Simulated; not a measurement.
**Mg_Ca (+1) in a 54-atom cell of CaO (Fm-3m)**

Wanted: the geometry of Mg_Ca at charge +1 in CaO (Fm-3m), and the states that it brings. We take a cell of 54 host atoms with 1 Ca taken out and 1 Mg put in.

Calculated with an electronic-structure code; plane-wave PAW DFT, r2SCAN; relaxation and single points of a defect supercell at fixed charge in a uniform background.

## 1. Set-up

The cell holds 54 atoms: 26 Ca, 27 O and 1 Mg. Cell: a = 10.173 Å, b = 10.173 Å, c = 10.173 Å, α = 60.0°, β = 60.0°, γ = 60.0°. It derives from CaO (space group Fm-3m). Nearest the centre at fractional (0.667, 0.667, 0.333): Mg51 at 0.00 Å, O28 at 2.40 Å, O44 at 2.40 Å, O32 at 2.40 Å, O34 at 2.40 Å, O46 at 2.40 Å, O50 at 2.40 Å, Ca21 at 3.39 Å. The cell carries charge +1.

Structure file:

```xyz
54
Lattice="0.0000 7.1931 7.1931 7.1931 0.0000 7.1931 7.1931 7.1931 0.0000" Properties=species:S:1:pos:R:3 pbc="T T T"
Ca    0.0000    0.0000    0.0000
O     2.3977    2.3977    2.3977
Ca    2.3977    2.3977    0.0000
O     4.7954    4.7954    2.3977
Ca    4.7954    4.7954    0.0000
O     7.1931    7.1931    2.3977
Ca    2.3977    0.0000    2.3977
O     4.7954    2.3977    4.7954
Ca    4.7954    2.3977    2.3977
O     7.1931    4.7954    4.7954
Ca    7.1931    4.7954    2.3977
O     9.5908    7.1931    4.7954
Ca    4.7954    0.0000    4.7954
O     7.1931    2.3977    7.1931
Ca    7.1931    2.3977    4.7954
O     9.5908    4.7954    7.1931
Ca    9.5908    4.7954    4.7954
O    11.9885    7.1931    7.1931
Ca    0.0000    2.3977    2.3977
O     2.3977    4.7954    4.7954
Ca    2.3977    4.7954    2.3977
O     4.7954    7.1931    4.7954
Ca    4.7954    7.1931    2.3977
O     7.1931    9.5908    4.7954
Ca    2.3977    2.3977    4.7954
O     4.7954    4.7954    7.1931
Ca    4.7954    4.7954    4.7954
O     7.1931    7.1931    7.1931
Ca    7.1931    7.1931    4.7954
O     9.5908    9.5908    7.1931
Ca    4.7954    2.3977    7.1931
O     7.1931    4.7954    9.5908
Ca    7.1931    4.7954    7.1931
O     9.5908    7.1931    9.5908
Ca    9.5908    7.1931    7.1931
O    11.9885    9.5908    9.5908
Ca    0.0000    4.7954    4.7954
O     2.3977    7.1931    7.1931
Ca    2.3977    7.1931    4.7954
O     4.7954    9.5908    7.1931
Ca    4.7954    9.5908    4.7954
O     7.1931   11.9885    7.1931
Ca    2.3977    4.7954    7.1931
O     4.7954    7.1931    9.5908
Ca    4.7954    7.1931    7.1931
O     7.1931    9.5908    9.5908
Ca    7.1931    9.5908    7.1931
O     9.5908   11.9885    9.5908
Ca    4.7954    4.7954    9.5908
O     7.1931    7.1931   11.9885
Mg    7.1931    7.1931    9.5908
O     9.5908    9.5908   11.9885
Ca    9.5908    9.5908    9.5908
O    11.9885   11.9885   11.9885
```

Known beforehand: the electronic dielectric constant, 3.85, and the static one, 16.67, computed on the host (DFPT, PBEsol, on the r2SCAN cell), and a cell off the functional's own equilibrium shifts the ionic part.

The cell's shortest repeat is 10.2 Å.

Spin is on, and the cell's moment is fixed at 1 μB.

## 2. Relaxation, r2SCAN

Each atom starts 0.05 Å or so off its site in a random direction: a symmetric start keeps its symmetry, and would miss off-centre moves and Jahn–Teller distortions. Forces are taken at one point at (¼, ¼, ¼). The cell holds 1 electron fewer than the neutral one, with a uniform background that keeps it neutral on the whole. The electron count is odd, so at least one spin is unpaired; this run locks the moment at 1 μB.

qp1_M1.relax/input.yaml reads:

```yaml
crystal:
  lattice:
    - [0.0, 2.39769239, 2.39769239]
    - [2.39769239, 0.0, 2.39769239]
    - [2.39769239, 2.39769239, 0.0]
  atoms:
    - { symbol: Ca, position: [0.0, 0.0, 0.0] }
    - { symbol: O, position: [0.5, 0.5, 0.5] }
  supercell: [3, 3, 3]
  defects: [{ substitution: { at: 50, symbol: Mg } }]
total_charge: 1
basis:
  ecutwfc: 500
  xc_grid: 2
hamiltonian:
  xc: r2scan
  pseudopotentials: { kind: paw, paw: { folder: soft_1 } }
kpoints:
  mp_grid: { grid: [1, 1, 1], shift: [0.25, 0.25, 0.25] }
magnetization:
  spin_polarized: true
  initial_magnetization: 1
  spin_locking: { lock_magnetization: hard }
scf:
  occupations: { method: fixed }
  max_iter: 60
output:
  forces: true
  charged_corrections: { epsilon: 3.85, static_epsilon: 16.67 }
relax:
  f_tol: 0.02
  max_steps: 80
  random_displacement: { amplitude: 0.05, seed: 6557 }
checkpoint:
  write: "../qp1_M1.relax.run"
  compress: false
  write_wavefunctions: true
  write_every: 100000
```

Launch:

```console
$ dft run input.yaml --threads 4 --pin off --max-ram 7536MiB --backend cpu --events-out ev --progress --plain --runs-dir out
```

Numbers of over 12 decimals in the logs are rounded to 6 here.

The program printed:

```text
[... repeated set-up lines and file paths are left out, and long positions are rounded to six places ...]
Warning: This run holds its total moment fixed (magnetization.spin_locking.lock_magnetization: hard) and mixes its density by anderson or broyden (scf.mixing.algorithm, typed or taken by auto). [...]
Engine: dft, aarch64-unknown-linux-gnu
Pseudopotentials: kind: paw
Pseudopotential: Ca, paw, valence charge 10, recommended cutoff 500 eV (meta_gga), soft_1/Ca.paw
Pseudopotential: O, paw, valence charge 6, recommended cutoff 500 eV (meta_gga), soft_1/O.paw
Pseudopotential: Mg, paw, valence charge 10, recommended cutoff 500 eV (meta_gga), soft_1/Mg.paw
Functional definition: r2SCAN
  parameter k0 = 0.174
  parameter k1 = 0.065
  parameter a1 = 4.9479
  exchange = r2scan_x(k0 = k0, k1 = k1, a1 = a1)
  correlation = r2scan_c
Crystal: 54 atoms, lattice volume = 744.345 Å³
Basis set: ecut = 500 eV, 18883 PW (Γ), exchange–correlation on 150×150×150 points (8 copies of the dense FFT grid, shifted against one another)
Bands: 270, of which v1, the nominal top of the filled ones, is band 216 counted from 1 (215 counted from 0)
Symmetry: 1 space group operations
k-points: 1
Non-local potential: Ca, projectors of the file, l = 0: 3, l = 1: 2, l = 2: 2
Non-local potential: O, projectors of the file, l = 0: 2, l = 1: 2, l = 2: 1
Non-local potential: Mg, projectors of the file, l = 0: 3, l = 1: 2, l = 2: 1
PAW form: soft (Blöchl's): semilocal exchange-correlation on the pseudo side does not see the compensation charge
PAW frozen core: Ca, regenerated for the run's functional (the file was generated under x = pbe(κ = 0.804, μ = 0.219515), c = pbe(β = 0.066725))
PAW frozen core: O, regenerated for the run's functional (the file was generated under x = pbe(κ = 0.804, μ = 0.219515), c = pbe(β = 0.066725))
PAW frozen core: Mg, regenerated for the run's functional (the file was generated under x = pbe(κ = 0.804, μ = 0.219515), c = pbe(β = 0.066725))
PAW one-centre angular grid: Ca, 302 points (default); XC on 160 Gauss nodes
PAW one-centre angular grid: O, 302 points (default); XC on 160 Gauss nodes
PAW one-centre angular grid: Mg, 302 points (default); XC on 224 Gauss nodes
Initial density: superposition of atomic densities (chi_scale 0.1, normalization cell, long waves kept (reshape's long-wave potential 0.12 eV rms))
Starting moments: Σ|m| = 1 μB on 54 of 54 sites
Initial wavefunctions: pseudopotential atomic-orbital guess
Functional: x = r2scan, c = r2scan; τ floored in thin density (d = 2e-4 eV/Å³)
SCF iter   1: F=—  HF=-64756.277813 eV  |F-HF|=—  |Δ(HF+E_count)|=         —  Δρ=4.57e-2 (↑4.24e-2 ↓4.57e-2)  dr2=5.64e1  dr2_τ=3.26e-1  dr2_m=1.25e-1  M=1.000 μB ∫|m|=1.067 μB  β_m=1.20  ethr=3.10e-3  ⟨swp⟩=9.0  Hψ=1682  notcnv=0  defer=108
preconditioner: auto → Resta (q_TF=auto, 2.491 Å⁻¹)  ε∞=3.1  [insulator: Δε(μ)=0.058 eV  Ē_g=18.215 eV  n_scr=180 (ndim 8)  ℏωp=26.2 eV  f_vac=0.000  ε∞_Penn≈3.1]
spin=Collinear: Resta preconditioning applied to the charge; magnetization (m = ρ↑ − ρ↓) channel mixes plain (no charge-response kernel on spin).
SCF iter   2: F=—  HF=-64749.671844 eV  |F-HF|=—  |Δ(HF+E_count)|=    6.61e0  Δρ=1.98e-2 (↑1.98e-2 ↓1.98e-2)  dr2=1.32e1  dr2_τ=2.15e-1  dr2_m=2.35e-2  M=1.000 μB ∫|m|=1.168 μB  β_m=1.20  ethr=3.10e-3  ⟨swp⟩=3.0  Hψ=775  notcnv=0  defer=108  κ⁻¹=1.0e0(r=1)
SCF iter   3: F=—  HF=-64748.911728 eV  |F-HF|=—  |Δ(HF+E_count)|=   7.60e-1  Δρ=1.25e-2 (↑1.22e-2 ↓1.25e-2)  dr2=5.33e0  dr2_τ=5.07e-2  dr2_m=8.63e-3  M=1.000 μB ∫|m|=1.230 μB  β_m=1.20  ethr=3.06e-3  ⟨swp⟩=3.0  Hψ=948  notcnv=0  defer=104  κ⁻¹=4.5e-2(r=2)
SCF iter   4: F=—  HF=-64749.894921 eV  |F-HF|=—  |Δ(HF+E_count)|=   9.83e-1  Δρ=5.46e-3 (↑5.15e-3 ↓5.46e-3)  dr2=6.86e-1  dr2_τ=1.23e-2  dr2_m=1.34e-2  M=1.000 μB ∫|m|=1.268 μB  β_m=1.20  ethr=1.24e-3  ⟨swp⟩=3.0  Hψ=1176  notcnv=0  defer=103  κ⁻¹=1.0e-2(r=3)
SCF iter   5: F=—  HF=-64750.072218 eV  |F-HF|=—  |Δ(HF+E_count)|=   1.77e-1  Δρ=3.30e-3 (↑3.29e-3 ↓3.30e-3)  dr2=1.94e-1  dr2_τ=4.85e-3  dr2_m=8.60e-4  M=1.000 μB ∫|m|=1.263 μB  β_m=1.20  ethr=1.59e-4  ⟨swp⟩=4.0  Hψ=822  notcnv=0  defer=102  κ⁻¹=4.7e-3(r=4)
SCF iter   6: F=—  HF=-64750.122187 eV  |F-HF|=—  |Δ(HF+E_count)|=   5.00e-2  Δρ=1.95e-3 (↑1.83e-3 ↓1.95e-3)  dr2=6.30e-2  dr2_τ=1.43e-3  dr2_m=4.33e-4  M=1.000 μB ∫|m|=1.266 μB  β_m=1.20  ethr=4.51e-5  ⟨swp⟩=2.0  Hψ=448  notcnv=0  defer=105  κ⁻¹=7.2e-4(r=5)
SCF iter   7: F=—  HF=-64750.136113 eV  |F-HF|=—  |Δ(HF+E_count)|=   1.39e-2  Δρ=9.19e-4 (↑7.29e-4 ↓9.19e-4)  dr2=1.02e-2  dr2_τ=3.33e-4  dr2_m=7.31e-4  M=1.000 μB ∫|m|=1.264 μB  β_m=1.20  ethr=1.46e-5  ⟨swp⟩=2.5  Hψ=676  notcnv=0  defer=105  κ⁻¹=3.7e-4(r=6)
SCF iter   8: F=—  HF=-64750.140117 eV  |F-HF|=—  |Δ(HF+E_count)|=   4.00e-3  Δρ=4.17e-4 (↑3.08e-4 ↓4.17e-4)  dr2=1.78e-3  dr2_τ=4.71e-5  dr2_m=5.27e-5  M=1.000 μB ∫|m|=1.263 μB  β_m=1.20  ethr=2.36e-6  ⟨swp⟩=2.0  Hψ=636  notcnv=0  defer=105  κ⁻¹=6.4e-5(r=7)
SCF iter   9: F=—  HF=-64750.142331 eV  |F-HF|=—  |Δ(HF+E_count)|=   2.21e-3  Δρ=3.24e-4 (↑2.38e-4 ↓3.24e-4)  dr2=8.80e-4  dr2_τ=2.16e-5  dr2_m=2.36e-5  M=1.000 μB ∫|m|=1.262 μB  β_m=1.20  ethr=4.13e-7  ⟨swp⟩=2.0  Hψ=722  notcnv=0  defer=104  κ⁻¹=5.6e-6(r=8)
SCF iter  10: F=—  HF=-64750.142874 eV  |F-HF|=—  |Δ(HF+E_count)|=   5.43e-4  Δρ=2.36e-4 (↑1.57e-4 ↓2.36e-4)  dr2=4.39e-4  dr2_τ=6.66e-6  dr2_m=1.83e-5  M=1.000 μB ∫|m|=1.262 μB  β_m=1.20  ethr=2.04e-7  ⟨swp⟩=2.0  Hψ=633  notcnv=0  defer=105  κ⁻¹=1.5e-5(r=8)
SCF iter  11: F=—  HF=-64750.143088 eV  |F-HF|=—  |Δ(HF+E_count)|=   2.15e-4  Δρ=1.49e-4 (↑9.46e-5 ↓1.49e-4)  dr2=1.78e-4  dr2_τ=1.09e-6  dr2_m=6.41e-6  M=1.000 μB ∫|m|=1.261 μB  β_m=1.20  ethr=1.02e-7  ⟨swp⟩=2.0  Hψ=633  notcnv=0  defer=105  κ⁻¹=1.1e-5(r=8)
SCF iter  12: F=—  HF=-64750.143132 eV  |F-HF|=—  |Δ(HF+E_count)|=   4.33e-5  Δρ=1.09e-4 (↑7.40e-5 ↓1.09e-4)  dr2=1.02e-4  dr2_τ=1.38e-6  dr2_m=3.15e-6  M=1.000 μB ∫|m|=1.260 μB  β_m=1.20  ethr=4.13e-8  ⟨swp⟩=2.0  Hψ=632  notcnv=0  defer=105  κ⁻¹=3.8e-5(r=8)
SCF iter  13: F=—  HF=-64750.143172 eV  |F-HF|=—  |Δ(HF+E_count)|=   4.00e-5  Δρ=7.42e-5 (↑5.35e-5 ↓7.42e-5)  dr2=4.67e-5  dr2_τ=9.30e-7  dr2_m=1.54e-6  M=1.000 μB ∫|m|=1.260 μB  β_m=1.20  ethr=2.37e-8  ⟨swp⟩=2.0  Hψ=632  notcnv=0  defer=105  κ⁻¹=1.2e-4(r=8)
SCF iter  14: F=—  HF=-64750.143206 eV  |F-HF|=—  |Δ(HF+E_count)|=   3.48e-5  Δρ=3.11e-5 (↑2.47e-5 ↓3.11e-5)  dr2=1.03e-5  dr2_τ=1.82e-7  dr2_m=2.36e-7  M=1.000 μB ∫|m|=1.260 μB  β_m=1.20  ethr=1.08e-8  ⟨swp⟩=2.0  Hψ=875  notcnv=0  defer=105  κ⁻¹=7.2e-5(r=8)
[...]
[... the SCF cycles and remarks between the steps are left out from here to the last step ...]
relax step   2: F+E_penalty+E_count = -64749.95771325 eV  Δ(F+E_penalty+E_count) = +1.855e-1 eV  max|allowed force component| = 1.049e0 eV/Å  Δτ_max = 0.1822 Å  (14 SCF iters, dr2 threshold 4.32e-5 eV, rejected (line search))
relax step   3: F+E_penalty+E_count = -64750.82667203 eV  Δ(F+E_penalty+E_count) = -6.835e-1 eV  max|allowed force component| = 2.451e-1 eV/Å  Δτ_max = 0.0911 Å  (26 SCF iters, accepted)
relax step   4: F+E_penalty+E_count = -64750.90862318 eV  Δ(F+E_penalty+E_count) = -8.195e-2 eV  max|allowed force component| = 1.322e-2 eV/Å  Δτ_max = 0.0534 Å  (9 SCF iters, dr2 threshold 3.75e-6 eV, accepted)
iter 1 solved again at ethr=1.37e-10 eV; its pass at ethr=3.10e-3 eV (dr2=5.90e-7 eV) is discarded
SCF iter   1: F=—  HF=-64750.908623 eV  |F-HF|=—  |Δ(HF+E_count)|=         —  Δρ=7.17e-6 (↑7.17e-6 ↓7.06e-6)  dr2=5.90e-7  dr2_τ=2.72e-8  dr2_m=1.15e-8  M=1.000 μB ∫|m|=1.265 μB  β_m=1.20  ethr=1.37e-10  ⟨swp⟩=1.0  Hψ=1312  notcnv=0  defer=99
SCF iter   2: F=—  HF=-64750.908623 eV  |F-HF|=—  |Δ(HF+E_count)|=   2.47e-7  Δρ=5.15e-6 (↑5.06e-6 ↓5.15e-6)  dr2=3.24e-7  dr2_τ=1.33e-8  dr2_m=5.75e-10  M=1.000 μB ∫|m|=1.265 μB  β_m=1.20  ethr=1.37e-10  ⟨swp⟩=1.5  Hψ=442  notcnv=0  defer=99  κ⁻¹=1.0e0(r=1)
SCF iter   3: F=—  HF=-64750.908623 eV  |F-HF|=—  |Δ(HF+E_count)|=   3.05e-7  Δρ=1.97e-6 (↑1.84e-6 ↓1.97e-6)  dr2=5.93e-8  dr2_τ=1.94e-9  dr2_m=2.06e-9  M=1.000 μB ∫|m|=1.265 μB  β_m=1.20  ethr=2.32e-11  ⟨swp⟩=2.0  Hψ=1420  notcnv=0  κ⁻¹=1.1e-1(r=2)
SCF iter   4: F=-64750.908623 eV  HF=-64750.908623 eV  |F-HF|=4.55e-9  |Δ(HF+E_count)|=   5.54e-8  Δρ=9.38e-7 (↑8.04e-7 ↓9.38e-7)  dr2=1.55e-8  dr2_τ=2.19e-10  dr2_m=3.14e-10  M=1.000 μB ∫|m|=1.265 μB  ethr=1.38e-11  ⟨swp⟩=3.0  Hψ=1330  notcnv=0
SCF 5 converged in 4 iterations: F = -64750.908623 eV  dr2 = 1.55e-8
relax step   5: F+E_penalty+E_count = -64750.90862330 eV  Δ(F+E_penalty+E_count) = -1.212e-7 eV  max|allowed force component| = 1.308e-2 eV/Å  Δτ_max = 0.0000 Å  (4 SCF iters, accepted)
NSCF: frozen V_eff on 1 k-points
the band table was solved once a step of the walk had ended and its energy, with any forces and stress, was formed, with the checks that follow a solve (2453 applications of the Hamiltonian). They found nothing against the state; [...]
iter 1 solved again at ethr=3.59e-12 eV; its pass at ethr=3.10e-3 eV (dr2=1.55e-8 eV) is discarded
SCF iter   1: F=—  HF=-64750.908623 eV  |F-HF|=—  |Δ(HF+E_count)|=         —  Δρ=9.39e-7 (↑8.04e-7 ↓9.39e-7)  dr2=1.55e-8  dr2_τ=2.20e-10  dr2_m=3.18e-10  M=1.000 μB ∫|m|=1.265 μB  β_m=1.20  ethr=3.59e-12  ⟨swp⟩=2.5  Hψ=1893  notcnv=0
SCF iter   2: F=-64750.908623 eV  HF=-64750.908623 eV  |F-HF|=4.12e-9  |Δ(HF+E_count)|=   2.68e-9  Δρ=8.14e-7 (↑6.04e-7 ↓8.14e-7)  dr2=9.46e-9  dr2_τ=1.05e-10  dr2_m=1.83e-10  M=1.000 μB ∫|m|=1.265 μB  ethr=3.59e-12  ⟨swp⟩=2.0  Hψ=979  notcnv=0
SCF 6 converged in 2 iterations: F = -64750.908623 eV  dr2 = 9.46e-9
NSCF: frozen V_eff on 1 k-points
the band table was solved once a step of the walk had ended and its energy, with any forces and stress, was formed, with the checks that follow a solve (1729 applications of the Hamiltonian). They found nothing against the state; [...]
SCF converged after 2 iterations
Stability not checked: this state was not tested for a lower state beside it, because the mixer in use, unlike msr1, does not test its closes by its own steps (another_mixer; see scf.mixing.algorithm and scf.lower_state_search)
Magnetization: 1.0000 μB (216.0000 up, 215.0000 down)
Absolute magnetization: 1.2654 μB (∫|ρ↑−ρ↓|, with the PAW one-centre terms)
Spin contamination: 0.0016 ħ² per cell (⟨S²⟩ above its minimum at these occupations)
Per-site moments (μB) at R_I (Å): [(-0.00136291, 0.987197), (0.037396, 0.987522), (-0.00137823, 0.988622), [... 51 left out ...]
Free energy (F): -64750.908623 eV
Harris-Foulkes:  -64750.908623 eV  (|F-HF|=4.12e-9)
Internal energy: -64750.908623 eV  (E = F + TS)
E sigma→0 (E₀):  -64750.908623 eV
Fermi energy:    7.204680 (↑ 7.171702, ↓ 7.204680) eV
--- Per-component energies (eV) ---
  E_band       = -3323.562123
  E_kinetic    = 11312.738626
  E_local      = -25047.068901  (includes V_loc(G=0)·N_el)
  E_nonlocal   = 3918.260800
  E_hartree    = 8320.880991
  E_xc         = -5289.517037
  E_vxc        = -7534.488470  (∫ρ·V_xc dr)
  E_paw        = -27397.712547  (= ΣΔE_a)
  E_vpaw       = -3078.927120  (= ΣTr[D̂ρ^β])
  E_aug_tail   = 0.007153  (compensation charges beyond the density's cutoff)
  E_vtau       = 464.153740  (kinetic-family band-sum trace: ∫τ·v_τ [+ j·A + Jᵃ·Aᵃ] dr)
  E_ewald      = -30561.871787
  E_core_change = -6.625922  (= ΣΔE_core)
  E_smearing   = -0.000000  (= −TS)
  E_closure    = -0.000000  (closes the sum)
  E_deformation_potential = 19.062530  (in the stress; not in F)
  Σ components = -64750.908623   (vs F -64750.908623, Δ=0.00e0)
--- Forces (eV/Å), atoms counted from 1 ---
  atom   1  Ca     0.00091422    -0.00296719     0.00413449
  atom   2  O     -0.00636664    -0.00112196    -0.00541209
  [... 25 atoms left out ...]
  atom  28  O     -0.00053866     0.00365154    -0.00100877
  [... 3 atoms left out ...]
  atom  32  O     -0.00424024     0.00746649     0.00034255
  atom  33  Ca     0.00693157     0.00776067    -0.00047513
  atom  34  O     -0.00501170     0.00319491    -0.00105482
  atom  35  Ca    -0.00304212    -0.00490127    -0.00050866
  [... 8 atoms left out ...]
  atom  44  O      0.00497201    -0.00765040     0.00131014
  atom  45  Ca     0.00749802    -0.00105372     0.00151217
  atom  46  O      0.00050830    -0.00012230     0.00168566
  [... 3 atoms left out ...]
  atom  50  O     -0.00128985    -0.00512292    -0.00162590
  atom  51  Mg     0.00342715    -0.00257016    -0.00252916
  [... 3 atoms left out ...]
  max |Σ_I F_I| component: 6.56e-2 eV/Å
--- Charged-cell corrections in eV (Makov–Payne, q = +1.000 e, ε = 16.670) ---
  F (periodic)     = -64750.908623  (uncorrected; the corrections below are reported, never added to it)
  E_corr1          = +0.137647  (monopole, q²α_M/2εL)
  F Makov-Payne    = -64750.770976  (F + E_corr1; no measured alignment; for a localised charge, not one spread in a band: unchecked)
  no potential alignment in this run, which stands beside a crystal: run the host's input off dft write-host-input, and read the two finished runs by dft place-levels (neither reads a slab, a wire or a sheet, whose cell leaves a vacuum)
--- Band table (eV) ---
  k-point 0 ↑: bands = ["-68.6755", "-33.7785", "-33.7767", "-33.7746", [... 262 left out ...] "15.7211", "15.7493", "15.7503", "15.7596"]
  k-point 0 ↓: bands = ["-68.6760", "-33.7795", "-33.7772", "-33.7752", [... 262 left out ...] "15.7319", "15.7527", "15.7545", "15.7680"]
--- Relaxed structure (5 steps of the walk, 4 accepted, 0 SCFs on fresh bases) ---
  F+E_penalty+E_count = -64750.90862330 eV   max|allowed force component| = 1.308e-2 eV/Å
  atoms:
    - { symbol: Ca, position: [-0.000952, -0.000471, 0.000927] }
    - { symbol: O, position: [0.166009, 0.166664, 0.166803] }
    [... 25 atoms left out ...]
    - { symbol: O, position: [0.506504, 0.507014, 0.493424] }
    [... 3 atoms left out ...]
    - { symbol: O, position: [0.506091, 0.826498, 0.173878] }
    - { symbol: Ca, position: [0.335429, 0.666561, 0.333749] }
    - { symbol: O, position: [0.506012, 0.826607, 0.494104] }
    - { symbol: Ca, position: [0.335472, 0.666536, 0.664711] }
    [... 8 atoms left out ...]
    - { symbol: O, position: [0.825891, 0.506549, 0.173976] }
    - { symbol: Ca, position: [0.666101, 0.335810, 0.333801] }
    - { symbol: O, position: [0.825638, 0.506933, 0.493836] }
    [... 3 atoms left out ...]
    - { symbol: O, position: [0.825536, 0.826074, 0.174526] }
    - { symbol: Mg, position: [0.666279, 0.666346, 0.334042] }
    [... 3 atoms left out ...]
```

Run time: 4.8 min. Hardware: 4 threads of Arm Neoverse V1, shared host; peak memory 3.2 GiB; 19 min of CPU time.

Relaxation path:

```tsv
step	energy less that of the first step (eV)	largest force component (eV/Å)
1	0.0000	0.8317
2	0.1855	1.0486
3	-0.6835	0.2451
4	-0.7654	0.0132
5	-0.7654	0.0131
```

Relaxation step 2 was tried and not accepted.

The atoms that moved most (Å, from the sites as typed, ahead of the random displacement, the mean shift of all atoms taken out):

```tsv
atom	dx	dy	dz	length
O28	-0.001	0.000	0.103	0.103
O50	0.000	0.001	-0.103	0.103
O46	0.002	-0.099	0.000	0.100
O32	-0.001	0.096	0.000	0.096
O44	0.096	-0.001	-0.001	0.096
O34	-0.095	0.001	0.001	0.095
Ca35	-0.019	0.002	0.020	0.028
Ca21	-0.019	0.019	0.000	0.027
```

The largest force component ends at 0.0131 eV/Å, within the tolerance of 0.02 eV/Å. The energy fell by 0.77 eV, counted from the randomly displaced start.

Neighbours of Mg51 at the end:

```tsv
atom	distance (Å)
O50	2.294
O28	2.295
O46	2.296
O44	2.301
O34	2.304
O32	2.304
Ca9	3.361
Ca47	3.363
Ca15	3.363
Ca13	3.363
Ca53	3.364
Ca35	3.364
Ca45	3.365
Ca39	3.365
Ca37	3.365
Ca49	3.366
```

(Part 1 of 2 ends here.)

[Logs are printed without paths, hosts, clocks, repeated set-up lines and the standing remarks that a program may print on its own settings, such as how far it seeks lower states.]

[Hosts, paths, dates, database ids (printed as entryN), source tags and the programs' standing remarks are cut or masked in the printed files.]

[A defect's name tells the site on which it was built; relaxed atoms can leave that site.]

[For some hosts the program warned that the k-mesh of the response run may be too coarse for force constants and the static dielectric constant; such warnings are not shown here.]
